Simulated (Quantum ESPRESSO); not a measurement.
# PbI2 (P-3m1): phonons by level of theory, part 5 of 5

Aim: how far do the phonons of PbI2 (P-3m1) hang on the functional and the potentials?

Quantum ESPRESSO 7.5; DFT LDA, scalar-relativistic, plane waves, PseudoDojo norm-conserving pseudopotentials.

So far, highest mode moved by the LO-TO term (cm⁻¹): step 7 (the LO-TO splitting (1 0 0)) 113; step 8 (q direction 0×0×1) 126; step 9 (q direction 1×1×1) 123; step 16 (PBE PseudoDojo norm-conserving, cell volume +25.2 %, q …) 115.

**19. Linear response at Γ, PBEsol, PseudoDojo NC**

Level of this step: DFT PBEsol, scalar-relativistic, plane waves, PseudoDojo norm-conserving pseudopotentials (Quantum ESPRESSO).

It starts from a fresh copy of the ground state of step 18.

Input file ph.in:

```
phonons
&inputph
   prefix = 'x'
   outdir = './tmp'
   fildyn = 'g.dyn'
   tr2_ph = 1.0d-18
   epsil = .true.
/
0.000000000000 0.000000000000 0.000000000000
```

Command:

```console
> OMP_NUM_THREADS=1 mpirun -n 4 ph.x -nk 4 -in ph.in > ph.out
```

What it wrote:

```text
[banners, grids, parts of the stress and lines that vanish by symmetry left out]
[banner, memory and clock lines left out]
Program PHONON v.7.5

[...]
Exchange-correlation= PBESOL
                           (   1   4  10   8   0   0   0)
[...]
kinetic-energy cut-off    =      70.0000  Ry
     charge density cut-off    =     280.0000  Ry
     convergence threshold     =      1.0E-18
[...]
Exchange-correlation= PBESOL
                           (   1   4  10   8   0   0   0)
[...]
q = (   0.0000000   0.0000000   0.0000000 )
     13 Sym.Ops. (with q -> -q+G )
     G cutoff =  522.6022  (  67343 G-vectors)     FFT grid: ( 45, 45, 72)
     number of k points=    24
[...]
Mode symmetry, D_3d (-3m)  point group:
[...]
Dielectric constant
[...]
End of electric fields calculation
          Dielectric constant in cartesian axis
          (       6.826560161      -0.000000000       0.000000000 )
[...]
atom    2  I     Mean Z*:       -1.64471
[...]
atom    3  I     Mean Z*:       -1.64471
[...]
q = (    0.000000000   0.000000000   0.000000000 )
[...]
freq (    1) =      -0.097352 [THz] =      -3.247307 [cm-1]
     freq (    2) =      -0.097352 [THz] =      -3.247307 [cm-1]
     freq (    3) =      -0.096824 [THz] =      -3.229691 [cm-1]
     freq (    4) =       1.893324 [THz] =      63.154488 [cm-1]
     freq (    5) =       1.893324 [THz] =      63.154488 [cm-1]
     freq (    6) =       2.290176 [THz] =      76.392054 [cm-1]
     freq (    7) =       2.290176 [THz] =      76.392054 [cm-1]
     freq (    8) =       2.713232 [THz] =      90.503669 [cm-1]
     freq (    9) =       3.400042 [THz] =     113.413185 [cm-1]
[...]
Mode symmetry, D_3d (-3m)  point group:
     freq (   1-   1) =         -3.2  [cm-1]   --> A_2u L_2'       I
     freq (   2-   3) =         -3.2  [cm-1]   --> E_u  L_3'       I
     freq (   4-   5) =         63.2  [cm-1]   --> E_u  L_3'       I
     freq (   6-   7) =         76.4  [cm-1]   --> E_g  L_3        R
     freq (   8-   8) =         90.5  [cm-1]   --> A_1g L_1        R
     freq (   9-   9) =        113.4  [cm-1]   --> A_2u L_2'       I
```

It took 5.1 min on 4 MPI ranks of Intel Xeon 6975P-C (Granite Rapids), shared host.

Read from the output:

```
miss of the charge sum rule                                       : 0.02397 e
largest acoustic frequency at the zone centre before the sum rule : -3.25 cm⁻¹
highest optical zone-centre mode (no LO-TO term)                  : 113.4 cm⁻¹
lowest optical zone-centre mode                                   : 63.15 cm⁻¹
mean high-frequency dielectric constant                           : 6.217
largest Born charge in size (third of the trace)                  : 3.284 e
```

Born charge (rows field, columns displacement), before the sum rule (e), principal values of the symmetric part by kind of site:

```tsv
atom	atoms with these values	low	middle	high	mean
Pb1	1	1.76	4.04	4.04	3.28
I2	2	-2.03	-2.03	-0.88	-1.65
```

In full for Pb1:

```
4.04 0.00 0.00
0.00 4.04 0.00
0.00 0.00 1.76
```

The acoustic modes at Γ come out as far as 3.2 cm⁻¹ from zero, where they should vanish, a small numerical error; the Born charges miss their sum rule by 0.024 e, which is fair.

**20. Modes with the sum rule, PBEsol, PseudoDojo NC**

Input file dynmat.in:

```
&input
   fildyn = 'g.dyn'
   asr = 'crystal'
   fileig = 'dynmat.eig'
   lperm = .true.
/
```

Command:

```console
> dynmat.x -in dynmat.in > dynmat.out
```

What it wrote:

```text
[banners, grids, parts of the stress and lines that vanish by symmetry left out]
[banner, memory and clock lines left out]
Program DYNMAT v.7.5

     Reading Dynamical Matrix from file g.dyn
     ...Force constants read
     ...epsilon and Z* read
     Acoustic Sum Rule: || Z*(ASR) - Z*(orig)|| =    1.957345E-02
     Acoustic Sum Rule: ||dyn(ASR) - dyn(orig)||=    4.456630E-04
     A direction for q was not specified:TO-LO splitting will be absent

     Polarizability (A^3 units)
     multiply by 0.365099 for Clausius-Mossotti correction
        58.536854   -0.000000    0.000000
        -0.000000   58.536854    0.000000
[...]
IR activities are in (D/A)^2/amu units

# mode   [cm-1]    [THz]      IR
    1     -0.00   -0.0000    0.0000
    2     -0.00   -0.0000    0.0000
[...]
8     90.50    2.7132    0.0000
    9    113.39    3.3993    0.6293

Electronic dielectric permittivity tensor (relative, adimensional)
[...]
... with zone-center polar mode contributions
[...]
0.000000   20.911803   -0.000000
         0.000000   -0.000000    5.824640

[end of the log left out, with the tail of the file of modes that dynmat.x writes under the same name]
```

The job ended after 0.71 s (1 thread).

Read from the output:

* lowest optical zone-centre mode: 63.11 cm⁻¹
* mean static dielectric constant: 15.88

Unit eigenvectors of the mass-weighted matrix after the sum rule; no LO-TO term. Modes at Γ, with each element's share of the kinetic energy:

```tsv
mode	frequency (cm⁻¹)	symmetry	Pb %	I %
1	0.0	acoustic	45	55
2	0.0	acoustic	45	55
3	0.0	acoustic	45	55
4	63.1	Eu	55	45
5	63.1	Eu	55	45
6	76.4	Eg	0	100
7	76.4	Eg	0	100
8	90.5	A1g	0	100
9	113.4	A2u	55	45
```

With PBEsol and PseudoDojo NC the highest optical mode lies at 113 cm⁻¹, -2.2 % from the first level, in a cell 7.6 % larger.

**21. Check by a frozen phonon, PBEsol, PseudoDojo NC**

The atoms are moved along one mode, by 0.015 Å at most in any Cartesian component, and the restoring forces give its frequency without the response code: a check of the response kernel of this functional.

Input file frozen.in:

```
&control
   calculation = 'scf'
   prefix = 'x'
   outdir = './tmp'
   pseudo_dir = './pseudo'
   tprnfor = .true.
/
&system
   ibrav = 0
   nat = 3
   ntyp = 2
   ecutwfc = 70.0
   occupations = 'fixed'
   nbnd = 16
/
&electrons
   conv_thr = 1.0d-11
   mixing_beta = 0.7
   electron_maxstep = 100
/
ATOMIC_SPECIES
 Pb    207.2000  Pb.upf
 I     126.9045  I.upf
CELL_PARAMETERS angstrom
     4.542423418    0.000000000    0.000000000
    -2.271211709    3.933854074    0.000000000
     0.000000000    0.000000000    7.065146113
ATOMIC_POSITIONS crystal
 Pb     0.000000000   0.000000000   0.002123098
 I      0.333333333   0.666666667   0.262048651
 I      0.666666667   0.333333333   0.734484599
K_POINTS automatic
 6 6 4 0 0 0
```

Command:

```console
> OMP_NUM_THREADS=1 mpirun -n 4 pw.x -nk 4 -in frozen.in > frozen.out
```

What it wrote:

```text
[banners, grids, parts of the stress and lines that vanish by symmetry left out]
[banner, memory and clock lines left out]
Program PWSCF v.7.5

[...]
kinetic-energy cutoff     =      70.0000  Ry
     charge density cutoff     =     280.0000  Ry
     scf convergence threshold =      1.0E-11
[...]
Exchange-correlation= PBESOL
                           (   1   4  10   8   0   0   0)
[...]
6 Sym. Ops. (no inversion) found
[...]
number of k points=    24
[...]
End of self-consistent calculation
[...]
highest occupied, lowest unoccupied level (ev):     3.7513    5.9101
!    total energy              =    -192.47888887 Ry
[...]
convergence has been achieved in  11 iterations
[...]
atom    1 type  1   force =     0.00000000   -0.00000000   -0.00571924
     atom    2 type  2   force =     0.00000000   -0.00000000    0.00290232
     atom    3 type  2   force =     0.00000000    0.00000000    0.00281692
     Total force =     0.007005     Total SCF correction =     0.000003

     XML data file, charge density, pseudopotentials, collected wavefunctions
```

The job ended after 11 s (4 MPI ranks; 45 s of CPU time).

This step gave:

```
gap on the k-mesh              : 2.159 eV
frequency from the forces      : 113.4 cm⁻¹
frequency from linear response : 113.4 cm⁻¹
```

The forces give 113.4 cm⁻¹ against 113.4 cm⁻¹ from linear response after the sum rule.

**22. Check by a frozen phonon, PBEsol, PseudoDojo NC**

The atoms are moved along one mode, by 0.015 Å at most in any Cartesian component, and the restoring forces give its frequency without the response code: a check of the response kernel of this functional.

Edit frozen.in of step 21 so:

```diff
@@ -28,5 +28,5 @@
 ATOMIC_POSITIONS crystal
- Pb     0.000000000   0.000000000   0.002123098
- I      0.333333333   0.666666667   0.262048651
- I      0.666666667   0.333333333   0.734484599
+ Pb     0.004165626   0.001726847   0.000000000
+ I      0.329932709   0.665256677   0.263782026
+ I      0.663266043   0.331923344   0.736217974
 K_POINTS automatic
```

What it wrote:

```text
[banners, grids, parts of the stress and lines that vanish by symmetry left out]
[banner, memory and clock lines left out]
Program PWSCF v.7.5

[...]
kinetic-energy cutoff     =      70.0000  Ry
     charge density cutoff     =     280.0000  Ry
     scf convergence threshold =      1.0E-11
[...]
Exchange-correlation= PBESOL
                           (   1   4  10   8   0   0   0)
[...]
number of k points=    76
[...]
End of self-consistent calculation
[...]
highest occupied, lowest unoccupied level (ev):     3.7529    5.9106
!    total energy              =    -192.47898099 Ry
[...]
convergence has been achieved in  12 iterations
[...]
atom    1 type  1   force =    -0.00178220   -0.00080715    0.00000263
     atom    2 type  2   force =     0.00086204    0.00037807    0.00005474
     atom    3 type  2   force =     0.00092016    0.00042908   -0.00005737
     Total force =     0.002398     Total SCF correction =     0.000004

     XML data file, charge density, pseudopotentials, collected wavefunctions
```

The job ended after 29 s (4 MPI ranks).

Numbers from this step:

| Quantity | Value |
| --- | --- |
| gap on the k-mesh | 2.158 eV |
| frequency from the forces | 63.3 cm⁻¹ |
| frequency from linear response | 63.1 cm⁻¹ |

The forces give 63.3 cm⁻¹ against 63.1 cm⁻¹ from linear response after the sum rule.

**23. Modes along a direction of q (0 0 1)**

Input file dynmat.in:

```
&input
   fildyn = 'g.dyn'
   asr = 'crystal'
   fileig = 'dynmat.eig'
   q(1) = 0.0
   q(2) = 0.0
   q(3) = 1.0
/
```

Command:

```console
> dynmat.x -in dynmat.in > dynmat.out
```

What it wrote:

```text
[banners, grids, parts of the stress and lines that vanish by symmetry left out]
[banner, memory and clock lines left out]
Program DYNMAT v.7.5

     Reading Dynamical Matrix from file g.dyn
     ...Force constants read
     ...epsilon and Z* read
     Acoustic Sum Rule: || Z*(ASR) - Z*(orig)|| =    1.957345E-02
     Acoustic Sum Rule: ||dyn(ASR) - dyn(orig)||=    4.456630E-04

     Polarizability (A^3 units)
     multiply by 0.365099 for Clausius-Mossotti correction
        58.536854   -0.000000    0.000000
        -0.000000   58.536854    0.000000
         0.000000    0.000000   40.163101

     IR activities are in (D/A)^2/amu units

# mode   [cm-1]    [THz]      IR
    1     -0.00   -0.0000    0.0000
    2     -0.00   -0.0000    0.0000
[...]
8     90.50    2.7132    0.0000
    9    122.41    3.6698    0.6293

[end of the log left out, with the tail of the file of modes that dynmat.x writes under the same name]
```

The job ended after 0.65 s (1 thread).

Numbers from this step:

| Quantity | Value |
| --- | --- |
| highest mode moved by the LO-TO term | 122.4 cm⁻¹ |

Zone-centre frequencies as printed; negative means imaginary. Modes:

```tsv
mode	frequency (cm⁻¹)
1	0
2	0
3	0
4	63.11
5	63.11
6	76.39
7	76.39
8	90.5
9	122.4
```

The field moves one mode, from 113 to 122 cm⁻¹; the others stay.

**24. The ladder**

Crystal sum rule. Levels:

```tsv
functional	potentials	ecutwfc (Ry)	k mesh	volume (Å³/atom)	pressure (GPa)	gap (eV)	optical mode 1 (cm⁻¹)	optical mode 2 (cm⁻¹)	optical mode 3 (cm⁻¹)	optical mode 4 (cm⁻¹)	optical mode 5 (cm⁻¹)	optical mode 6 (cm⁻¹)	mean ε∞	CPU time (s)
LDA	PseudoDojo norm-conserving	70	6x6x4	39.11	0	1.909	66.79	66.79	81.22	81.22	97.49	116	7.065	1084
PBE	PseudoDojo norm-conserving	70	6x6x4	48.98	0	2.43	54.01	54.01	70.12	70.12	83.78	107.8	5.054	1691
PBEsol	PseudoDojo norm-conserving	70	6x6x4	42.08	0	2.157	63.11	63.11	76.39	76.39	90.5	113.4	6.217	1257
```

**25. What came out**

```json
{
 "space group after relaxation": "P-3m1",
 "volume per atom": "39.1 Å³",
 "gap on the k-mesh": "1.91 eV",
 "highest optical zone-centre mode (no LO-TO term)": "116.0 cm⁻¹",
 "lowest optical zone-centre mode": "66.8 cm⁻¹",
 "highest mode moved by the LO-TO term": "126.2 cm⁻¹",
 "mean high-frequency dielectric constant": "7.06",
 "largest Born charge in size (third of the trace)": "3.41 e",
 "mean static dielectric constant": "16.7",
 "imaginary optical modes at the zone centre, first level (no q mesh in this session)": "none",
 "highest listed optical mode, LDA with PseudoDojo NC": "116.0 cm⁻¹",
 "highest listed optical mode, PBE with PseudoDojo NC": "107.8 cm⁻¹",
 "highest listed optical mode, PBEsol with PseudoDojo NC": "113.4 cm⁻¹"
}
```

In words: Counted from their means, the levels span 22.7 % in volume and 7.3 % in the highest listed mode. Levels with a larger cell give a softer mode. ε∞ runs from 5.054 to 7.065 over the levels. At the LDA level the optical modes of PbI2 (P-3m1) at the zone centre (no LO-TO term) run from 67 to 116 cm⁻¹. Along the directions run, the highest mode that the macroscopic field moves lies at 126 cm⁻¹. Lattice motion raises the mean dielectric constant from 7.065 to 16.71. The Born charge of I is -1.711 e against a formal charge of -1: displacements drive charge along the bonds, a mark of mixed ionic and covalent bonding and of large LO-TO splittings. Of the 6 optical modes, 3 are infrared active alone and 3 are Raman active alone; inversion symmetry keeps the two sets apart. These are harmonic frequencies at zero temperature: anharmonic shifts and linewidths and thermal expansion are left out. Spin-orbit coupling is left out, which can matter for the heavy elements here.

[Host names and launcher messages were left out of these logs when they were recorded.]

[Logs are printed without paths, hosts, clocks, repeated set-up lines and the standing remarks that a program may print on its own settings, such as how far it seeks lower states.]

[Hosts, paths, dates, database ids (printed as entryN), source tags and the programs' standing remarks are cut or masked in the printed files.]
